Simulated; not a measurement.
# How high a cutoff does the level of Bi_Se in Li2Se (Fm-3m) need?, part 2 of 2

Aim: the (0/−1) level of Bi_Se in Li2Se (Fm-3m) as a function of the plane-wave cutoff, with the cost of each choice. The model is a cell of 48 host atoms with 1 Se taken out and 1 Bi put in; the atoms are relaxed once and then held.

Plane-wave PAW DFT; relaxations with PBE, then single points with PBE, on supercells at fixed charge in a uniform background.

So far: Starting point; Relaxing both charge states, PBE.

**3. First setting: 250 eV**

Total energies converge slowly with the cutoff, but a level is a difference between cells with the same atoms, so much of the error should cancel. The host is run again at each cutoff. The single points sample one point at (¼, ¼, ¼).

File qm1.e250/input.yaml:

```yaml
crystal:
  checkpoint: "../qm1.relax.run"
  host: checkpoint
total_charge: -1
basis:
  ecutwfc: 250
  xc_grid: 2
hamiltonian:
  xc: pbe
  pseudopotentials: { kind: paw, paw: { folder: soft_1 } }
kpoints:
  mp_grid: { grid: [1, 1, 1], shift: [0.25, 0.25, 0.25] }
scf:
  occupations: { method: fixed }
  max_iter: 80
output:
  forces: true
  charged_corrections:
    epsilon: 4.4
    static_epsilon: 8.24
    defect_position: [0.5, 0.25, 0.25]
  eigenvalues: true
checkpoint:
  write: "../qm1.e250.run"
  compress: false
  write_wavefunctions: false
  write_every: 100000
```

Launch:

```console
$ dft run input.yaml --threads 8 --pin off --max-ram 17899MiB --backend cpu --events-out ev --progress --plain --runs-dir out
```

Numbers of over 12 decimals in the logs are rounded to 6 here.

The program printed:

```text
[...]
Warning: basis.ecutwfc = 250 eV is below the records' recommended 420 eV, and the density's cutoff is lower with it unless basis.ecutrho_ratio is high enough to keep the records' density cutoff: compare with a run at a higher cutoff
crystal.checkpoint: the structure is that of <dir>, a `relax` run, at its step 4: its result, under pbe at a charge of -1 e; 48 atoms read, 0 with a starting moment; no density is read with it (checkpoint.read); crystal.structure_sha256 for this input is
[...]
Crystal: 48 atoms, lattice volume = 866.822 Å³
Basis set: ecut = 250 eV, 7803 PW (Γ), exchange–correlation on 108×108×108 points (8 copies of the dense FFT grid, shifted against one another)
Bands: 224, of which v1, the nominal top of the filled ones, is band 176 counted from 1 (175 counted from 0)
Symmetry: 1 space group operations
[...]
k-points: 1
[...]
SCF iter   1: F=—  HF=-101033.161288 eV  |F-HF|=—  |Δ(HF+E_count)|=         —  Δρ=3.35e-2  dr2=1.24e1  ethr=3.10e-3  ⟨swp⟩=4.0  Hψ=778  notcnv=0  defer=40
[...]
SCF iter   3: F=—  HF=-101029.290756 eV  |F-HF|=—  |Δ(HF+E_count)|=   3.35e-1  Δρ=5.54e-3  dr2=4.16e-1  ethr=8.30e-4  ⟨swp⟩=2.0  Hψ=253  notcnv=0  defer=20
automatic band count: iteration 3 solves 206 bands in place of 224: the levels show a gap, and the empty bands left out lie too high to hold charge; the band table lists the bands solved (type scf.n_extra_bands for more)
SCF iter   4: F=—  HF=-101029.325526 eV  |F-HF|=—  |Δ(HF+E_count)|=   3.48e-2  Δρ=1.22e-3  dr2=2.09e-2  ethr=1.18e-4  ⟨swp⟩=2.0  Hψ=286  notcnv=0  defer=25
[...]
SCF iter   9: F=-101029.343327 eV  HF=-101029.343327 eV  |F-HF|=1.51e-8  |Δ(HF+E_count)|=   3.64e-8  Δρ=2.25e-6  dr2=5.48e-8  ethr=2.84e-11  ⟨swp⟩=21.0  Hψ=1286  notcnv=0
SCF 1 converged in 9 iterations: F = -101029.343327 eV  dr2 = 5.48e-8
[...]
SCF converged after 9 iterations
Free energy (F): -101029.343327 eV
[...]
Internal energy: -101029.343327 eV  (E = F + TS)
E sigma→0 (E₀):  -101029.343327 eV
Fermi energy:    4.453894 eV
[...]
--- Forces (eV/Å), atoms counted from 1 ---
  atom   1  Li    -0.00170907    -0.00606607     0.00163353
  atom   2  Li     0.00239344    -0.00148768    -0.00400597
  [... 2 atoms left out ...]
  atom   5  Li    -0.03146568    -0.03697098    -0.03337308
  [... 4 atoms left out ...]
  atom  10  Li     0.03472455     0.03092798    -0.03534371
  atom  11  Li     0.03546736    -0.03692119     0.03560183
  [... 2 atoms left out ...]
  atom  14  Li    -0.03267394     0.03504253     0.03804055
  [... 7 atoms left out ...]
  atom  22  Li     0.03073945    -0.03243019    -0.03722362
  [... 2 atoms left out ...]
  atom  25  Li    -0.03219767     0.03354988    -0.03389195
  atom  26  Li    -0.03347006    -0.03667751     0.03568481
  [... 4 atoms left out ...]
  atom  31  Li     0.03467203     0.03807870     0.03263836
  [... 8 atoms left out ...]
  atom  40  Se     0.00330505     0.00968551     0.01010730
  [... 1 atom left out ...]
  atom  42  Bi     0.00333786     0.00155420     0.00132401
  [... 6 atoms left out ...]
  max |Σ_I F_I| component: 4.26e-6 eV/Å
--- Charged-cell corrections in eV (Makov–Payne, q = -1.000 e, ε = 4.400 of the electrons, 8.240 with the ions) ---
[...]
E_corr1          = +0.495708  (monopole, q²α_M/2εL)
  F Makov-Payne    = n/a  (the rows are of the electrons' constant alone; dft place-levels tells what screens the charge)
[...]
--- Band table (eV) ---
[...]
```

Elapsed: 3.2 s, on 8 threads of Intel Xeon at 2.60GHz (Ice Lake), shared host; peak memory 0.91 GiB; 19 s of CPU time.

Both charges and the host at this setting go to place-levels, which corrects for the image charge and aligns the potentials.

File levels.e250.yaml:

```yaml
host:
  run: host.e250.run
  levels_from: { run: edges.e250.run }
states: [qm1.e250.run, q0_M1.e250.run]
geometry_from:
  qm1.e250.run: qm1.relax.run
  q0_M1.e250.run: q0_M1.relax.run
```

Launch:

```console
$ dft place-levels levels.e250.yaml -- --threads 8 --pin off --max-ram 17899MiB
```

The program printed:

```text
(0/-1) 1.450 eV above the valence edge, 1.547 eV under the conduction edge
  edges by pbe of host.levels_from (edges.e250.run), its mesh sampled to repeats of 33.98 Å (the valence edge +0.280 eV and the conduction edge -1.441 eV from those of the host's own run), gap 2.997 eV; the host is sampled to repeats of 16.99 Å
  the defect's cells are sampled to repeats of 16.99 Å, like sampling
  charge 0: +0.000 eV for its dipole among its images, +0.000 omitted
  charge -1: -101029.1989 eV with its correction of +0.144 eV, at epsilon 8.24, aligned at sites: +0.1203 eV, mean over 3 atomic sites at or beyond 5.20 Å from the defect at [0.5000, 0.2500, 0.2500], with +0.000000 for the charge's moments and without [...]
  of states[1] (q0_M1.e250.run): its alignment with the host at atomic sites is doubtful: the cell is too small to show whether the defect's potential has decayed: take a larger one; [...]
  of states[0] (qm1.e250.run): how wide its charge is, is not read beside other atoms or cores, and a band state would take no correction. [...]
```

Elapsed: 0.12 s, on 8 threads.

At this setting the gap is 2.997 eV and (0/−1) lies 1.450 eV above the valence top.

**4. The other settings**

In the defect's inputs only the studied keys change. The next input; the others follow the same pattern (350 eV, 420 eV, 500 eV, 600 eV and 750 eV):

qm1.e300/input.yaml, as its differences from qm1.e250/input.yaml of step 3:

```diff
@@ -5,3 +5,3 @@
 basis:
-  ecutwfc: 250
+  ecutwfc: 300
   xc_grid: 2
@@ -23,3 +23,3 @@
 checkpoint:
-  write: "../qm1.e250.run"
+  write: "../qm1.e300.run"
   compress: false
```

**5. Result against cost**

Times of the states on 8 threads of Intel Xeon at 2.60GHz (Ice Lake), shared host; the host is run again at each setting:

```csv
plane-wave cutoff,gap (eV),(0/−1) above the valence top (eV),under the conduction bottom (eV),level less that at 750 eV (meV),"time, both charge states","time, host and placing",peak memory of a state (GiB)
250 eV,2.997,1.450,1.547,34,8.8 s,2.5 s,1.3
300 eV,2.985,1.417,1.567,2,10 s,3 s,1.6
350 eV,2.982,1.415,1.567,0,12 s,3.4 s,1.9
420 eV,2.981,1.415,1.566,0,16 s,4.2 s,2.3
500 eV,2.982,1.415,1.566,0,19 s,5 s,2.9
600 eV,2.981,1.416,1.566,0,25 s,6.4 s,3.7
750 eV,2.981,1.415,1.566,0,33 s,7.7 s,4.8
```

**6. Results**

* (0/minus 1) level, 250 eV: 1.45 eV
* (0/minus 1) level, 300 eV: 1.42 eV
* (0/minus 1) level, 350 eV: 1.42 eV
* (0/minus 1) level, 420 eV: 1.42 eV
* (0/minus 1) level, 500 eV: 1.42 eV
* (0/minus 1) level, 600 eV: 1.42 eV
* (0/minus 1) level, 750 eV: 1.42 eV

In words: Over the settings in the table the level spans 0.034 eV; from 300 eV on, both the level and its depth under the conduction bottom lie within 0.02 eV of the reference (750 eV, 1.42 eV). The largest miss of the level above the valence top is 34 meV, with 250 eV. The total energy of the charged cell falls by 8.6 eV over the same range, so nearly all of the basis error cancels in the level. Cell and atoms were held and forces were not judged; the files' recommended cutoff is 420 eV. Only the charges −1 and 0 were run, each from one start, so (0/−1) need not be a change between stable states. The program calls the alignment of potentials doubtful in this cell, and the corrections (0.00 and 0.15 eV for the two states) enter the level by their difference, 0.15 eV: its value is uncertain, though the differences between settings are less so. Limits: one k-point off the zone centre stands for the whole zone; PBE makes the gap too small and tends to spread out bound carriers; spin–orbit coupling, which can matter with heavy atoms, is left out.

[Logs are printed without paths, hosts, clocks, repeated set-up lines and the standing remarks that a program may print on its own settings, such as how far it seeks lower states.]

[Hosts, paths, dates, database ids (printed as entryN), source tags and the programs' standing remarks are cut or masked in the printed files.]

[Where a table of states has a column of steps, it counts the stored structures, which are thinned; the runs took as many ionic steps or more.]

[For some hosts the program warned that the k-mesh of the response run may be too coarse for force constants and the static dielectric constant; such warnings are not shown here.]
